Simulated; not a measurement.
# Collinear magnetic orders of hypothetical GdCuB2, part 2 of 2

Aim: find out whether hypothetical GdCuB2 carries moments, and which collinear order costs least.

Plane-wave spin-polarised DFT; first run at PBE with U = 6 eV on Gd f; each input names its own settings.

So far, largest site moment (μB): step 4 (start 1: ferro +) 7.01.

In doubt: couplings from runs with rigid moments are approximate, which bears on exchange couplings and what follows from them.

## 5. Order 2, typed as antiferro q=(0,0,1/2) +−

Level of this step: PBE with U = 6 eV on Gd f; plane-wave spin-polarised DFT, collinear, default PAW files, self-consistent single point.

Wavevectors q are in fractions of the reciprocal vectors of the first cell as typed.

Opposed moments come next; the k mesh has the same density, so that energies compare.

This order needs a doubled cell of 8 atoms.

The input, input.yaml:

```yaml
crystal:
  lattice:
    - [3.78552551, 0.0, 0.0]
    - [0.0, 2.49929814, 3.0631848]
    - [0.0, -4.99859628, 6.1263696]
  atoms:
    - { symbol: Gd, position: [0.0, 0.99104749, 0.495523745], spin: 7.0 }
    - { symbol: Gd, position: [0.0, 0.99104749, 0.995523745], spin: -7.0 }
    - { symbol: Cu, position: [0.5, 0.38686876, 0.19343438] }
    - { symbol: Cu, position: [0.5, 0.38686876, 0.69343438] }
    - { symbol: B, position: [0.5, 0.54536152, 0.43085986] }
    - { symbol: B, position: [0.5, 0.54536152, 0.93085986] }
    - { symbol: B, position: [0.5, 0.86171972, 0.27268076] }
    - { symbol: B, position: [0.5, 0.86171972, 0.77268076] }
magnetization:
  spin_polarized: true
kpoints:
  mp_grid: { grid: [12, 12, 6] }
hamiltonian:
  xc: pbe
  hubbard: { sites: [{ species: Gd, l: f, u_eff: 6.0 }] }
scf:
  occupations: { method: fermi_dirac, width: 0.1 }
  lower_state_search: "off"
checkpoint:
  write: ground.run
  compress: false
  write_wavefunctions: false
  write_every: 100000
```

On the command line:

```console
$ dft run input.yaml --threads 2 --pin off --max-ram 5120MiB --backend cpu --events-out ev --progress --plain --runs-dir out
```

Numbers of over 12 decimals in the logs are rounded to 6 here.

The log of the run:

```text
[...]
Crystal: 8 atoms, lattice volume = 115.925 Å³
Basis set: ecut = 420 eV, 2281 PW (Γ)
Bands: 60, of which v1, the nominal top of the filled ones, is band 43 counted from 1 (42 counted from 0)
Symmetry: 2 space group operations
[...]
k-points: 266 of 864 (time reversal used)
[...]
Starting moments: Σ|m| = 14 μB on 2 of 8 sites
Starting magnetic order: antiferromagnet; a translation exchanges its spin sublattices: spin-degenerate at every k-point
[...]
SCF iter   1: F=—  HF=-32579.438209 eV  |F-HF|=—  |Δ(HF+E_count)|=         —  Δρ=4.87e-1 (↑4.87e-1 ↓4.87e-1)  dr2=8.24e2  dr2_m=3.50e1  M=0.000 μB ∫|m|=15.378 μB  β_m=1.00  ethr=3.10e-3  ⟨swp⟩=6.2  Hψ=57621  notcnv=0
[...]
SCF iter  16: F=-32539.353598 eV  HF=-32539.353598 eV  |F-HF|=2.62e-9  |Δ(HF+E_count)|=   1.94e-8  Δρ=1.06e-6 (↑1.06e-6 ↓1.06e-6)  dr2=6.18e-9  dr2_m=5.52e-11  M=0.000 μB ∫|m|=14.563 μB  ethr=1.16e-10  ⟨swp⟩=12.5  Hψ=66816  notcnv=0
SCF 1 converged in 16 iterations: F = -32539.353598 eV  dr2 = 6.18e-9
[...]
SCF converged after 16 iterations
Magnetization: 0.0000 μB (43.0000 up, 43.0000 down)
Absolute magnetization: 14.5694 μB (∫|ρ↑−ρ↓|, with the PAW one-centre terms)
[...]
Per-site moments (μB) at R_I (Å): [(7.012417, 1.115288), (-7.012417, 1.115288), (-0.010083, 0.843442), (0.010083, 0.843442), (-0.00325089, 0.652306), (0.00325089, 0.652306), (-0.00484734, 0.652306), (0.00484734, 0.652306)]
Free energy (F): -32539.353598 eV
[...]
Internal energy: -32539.267779 eV  (E = F + TS)
E sigma→0 (E₀):  -32539.310689 eV
Entropy (-TS):   -0.085819 eV (-10.727 meV/atom)
Fermi energy:    12.173294 eV
[...]
Occupation matrices written to <dir>
```

Wall time 3.3 min (2 threads of Arm Neoverse V2, shared host); peak memory 2.6 GiB.

Site moment by atom:

```csv
atom,site moment (μB)
Gd1,7.01
Gd2,-7.01
Cu3,-0.01
Cu4,0.01
B5,0.00
B6,0.00
B7,0.00
B8,0.00
```

The run ends antiferromagnetic, with moments up to 7.01 μB, 0.470 meV an atom above the first run in free energy.

## 6. Start 3: antiferro q=(1/2,0,1/2) +−

The density is converged from the given moments; the state reached depends on that start.

The cell is doubled to 8 atoms to hold this order.

This run holds the same structure in another cell (a 3.786 → 7.571 Å, c 7.907 → 5.474 Å, α 78.4 → 81.7°, β 90.0 → 46.2°).

input.yaml, the sections that differ from step 5:

```yaml
crystal:
  lattice:
    - [7.57105102, 0.0, 0.0]
    - [0.0, 2.49929814, 3.0631848]
    - [3.78552551, -2.49929814, 3.0631848]
  atoms:
    - { symbol: Gd, position: [0.504476255, 0.99104749, 0.99104749], spin: 7.0 }
    - { symbol: Gd, position: [0.004476255, 0.99104749, 0.99104749], spin: -7.0 }
    - { symbol: Cu, position: [0.05656562, 0.38686876, 0.38686876] }
    - { symbol: Cu, position: [0.55656562, 0.38686876, 0.38686876] }
    - { symbol: B, position: [0.81914014, 0.54536152, 0.86171972] }
    - { symbol: B, position: [0.31914014, 0.54536152, 0.86171972] }
    - { symbol: B, position: [0.97731924, 0.86171972, 0.54536152] }
    - { symbol: B, position: [0.47731924, 0.86171972, 0.54536152] }
kpoints:
  mp_grid: { grid: [6, 12, 12] }
# magnetization, hamiltonian, scf, checkpoint: as in step 5
```

The log of the run:

```text
[...]
Crystal: 8 atoms, lattice volume = 115.925 Å³
Basis set: ecut = 420 eV, 2287 PW (Γ)
Bands: 60, of which v1, the nominal top of the filled ones, is band 43 counted from 1 (42 counted from 0)
Symmetry: 2 space group operations
[...]
k-points: 260 of 864 (time reversal used)
[...]
Starting moments: Σ|m| = 14 μB on 2 of 8 sites
[...]
Free energy (F): -32539.347248 eV
[...]
Internal energy: -32539.257700 eV  (E = F + TS)
E sigma→0 (E₀):  -32539.302474 eV
Entropy (-TS):   -0.089548 eV (-11.194 meV/atom)
Fermi energy:    12.172959 eV
[...]
Occupation matrices written to <dir>
[key lines of the parts left out:]
SCF converged after 16 iterations
Magnetization: 0.0000 μB (43.0000 up, 43.0000 down)
```

The job ended after 3.5 min (2 threads; peak memory 2.6 GiB; 7 min of CPU time).

Site moment by atom:

```
atom  site moment (μB)
 Gd1              7.01
 Gd2             -7.01
 Cu3              0.00
 Cu4              0.00
  B5              0.00
  B6              0.00
  B7              0.00
  B8              0.00
```

The run ends antiferromagnetic, with moments up to 7.01 μB, 1.26 meV an atom above the first run in free energy.

## 7. Order 4, typed as antiferro q=(1/2,0,0) +−

The cell is doubled to 8 atoms to hold this order.

This run holds the same structure in another cell (c 5.474 → 3.953 Å, α 81.7 → 78.4°, β 46.2 → 90.0°).

input.yaml, the sections that differ from step 6:

```yaml
crystal:
  lattice:
    - [7.57105102, 0.0, 0.0]
    - [0.0, 2.49929814, 3.0631848]
    - [0.0, -2.49929814, 3.0631848]
  atoms:
    - { symbol: Gd, position: [0.0, 0.99104749, 0.99104749], spin: 7.0 }
    - { symbol: Gd, position: [0.5, 0.99104749, 0.99104749], spin: -7.0 }
    - { symbol: Cu, position: [0.25, 0.38686876, 0.38686876] }
    - { symbol: Cu, position: [0.75, 0.38686876, 0.38686876] }
    - { symbol: B, position: [0.25, 0.54536152, 0.86171972] }
    - { symbol: B, position: [0.75, 0.54536152, 0.86171972] }
    - { symbol: B, position: [0.25, 0.86171972, 0.54536152] }
    - { symbol: B, position: [0.75, 0.86171972, 0.54536152] }
# magnetization, kpoints, hamiltonian, scf, checkpoint: as in step 6
```

The log of the run:

```text
[...]
Crystal: 8 atoms, lattice volume = 115.925 Å³
Basis set: ecut = 420 eV, 2295 PW (Γ)
Bands: 60, of which v1, the nominal top of the filled ones, is band 43 counted from 1 (42 counted from 0)
Symmetry: 4 space group operations
[...]
k-points: 172 of 864 (time reversal used)
[...]
Starting moments: Σ|m| = 14 μB on 2 of 8 sites
[...]
Free energy (F): -32539.341889 eV
[...]
Internal energy: -32539.249907 eV  (E = F + TS)
E sigma→0 (E₀):  -32539.295898 eV
Entropy (-TS):   -0.091982 eV (-11.498 meV/atom)
Fermi energy:    12.178811 eV
[...]
Occupation matrices written to <dir>
[key lines of the parts left out:]
SCF converged after 16 iterations
Magnetization: 0.0000 μB (43.0000 up, 43.0000 down)
```

It took 2.4 min on 2 threads; peak memory 1.8 GiB.

The run ends antiferromagnetic, with moments up to 7.00 μB, 1.93 meV an atom above the first run in free energy.

## 8. Energies of the orders

Lowest of the starts tried; no proof of the ground state. Ranking, by row:

```
               typed order        final state  order kept  energy over the lowest (meV an atom)  energy (meV a magnetic atom)  largest moment (μB)  net moment (μB a cell)  atoms
                   ferro +      ferromagnetic         yes                                     0                             0                7.011                   7.145      4
  antiferro q=(0,0,1/2) +-  antiferromagnetic         yes                                  0.47                         1.881                7.012                       0      8
antiferro q=(1/2,0,1/2) +-  antiferromagnetic         yes                                 1.264                         5.056                7.007                       0      8
  antiferro q=(1/2,0,0) +-  antiferromagnetic         yes                                 1.934                         7.735                7.002                       0      8
```

## 9. Do the couplings give these energies?

Couplings from a run on the lowest state (rigid moments), for some of the shells:

```
 pair  distance (Å)  mean J (meV)  range within the shell (meV)
Gd–Gd          3.79         0.812                             0
Gd–Gd          3.95         0.482                             0
Gd–Gd          5.00        -0.161                             0
Gd–Gd          5.47         0.134                             0
Gd–Gd          6.13        -0.274                             0
Gd–Gd          6.27       0.00692                             0
Gd–Gd          7.20        0.0739                             0
Gd–Gd          7.57       -0.0229                             0
```

With E = −Σ J e·e over ordered pairs, summed pair by pair out to 11.72 Å, the orders cost (meV a magnetic atom):

```
               typed order  self-consistent  from the couplings
                   ferro +              0.0                 0.0
  antiferro q=(0,0,1/2) +-              1.9                 1.4
antiferro q=(1/2,0,1/2) +-              5.1                 3.8
  antiferro q=(1/2,0,0) +-              7.7                 5.4
```

## 10. Summary of results

```json
{"lowest state found": "ferromagnetic (typed ferro +)", "largest site moment in that state": "7.01 μB", "net moment a cell in that state": "7.15 μB", "next state": "antiferromagnetic, 1.88 meV a magnetic atom higher"}
```

**Reading.** Of the runs that finished, the ferromagnetic state from the start «ferro +» lies lowest, with moments up to 7.01 μB, 1.9 meV a magnetic atom below the next, an antiferromagnetic state. The two lowest states lie so close that the mesh, the functional or spin–orbit coupling could swap them. The moments on Gd change by no more than 1 % between the orders, so they keep their size. A coupling run on the lowest state with moments reads a negative rotation (-0.18 meV a cell at q = (0.00, 0.00, 0.17) of its cell, a point of a coarse mesh), so another order, collinear or not, may lie lower; for orders in the ranking the self-consistent energies outweigh this reading. The couplings rank the orders as the self-consistent runs do; the largest miss is 2.35 meV, on an order at 7.74 meV. These are free energies at a smearing of 0.1 eV. Over both relaxations the volume changed by +12.9 %. The shortest Gd–Gd distance went from 3.72 to 3.79 Å.

Caveats: Only free energies at a smearing of 0.1 eV are compared; with states at the Fermi level the differences shift at zero width. Only the starts of this study were tried, which is no proof of the ground state: further patterns and wavevectors are not in the ranking. The program's own search for lower states was off in the run that this rests on. The 4f shell is half filled, so it carries no orbital moment to first order.

[Logs and program files are shortened in this print: banners, set-up blocks, solver, clock and traceback lines can be left out without a mark of their own.]

[Logs are printed without paths, hosts, clocks, repeated set-up lines and the standing remarks that a program may print on its own settings, such as how far it seeks lower states.]

[Hosts, paths, dates, database ids (printed as entryN), source tags and the programs' standing remarks are cut or masked in the printed files.]

[Where a cell is said to come from a database of computed structures, the database is the Materials Project.]
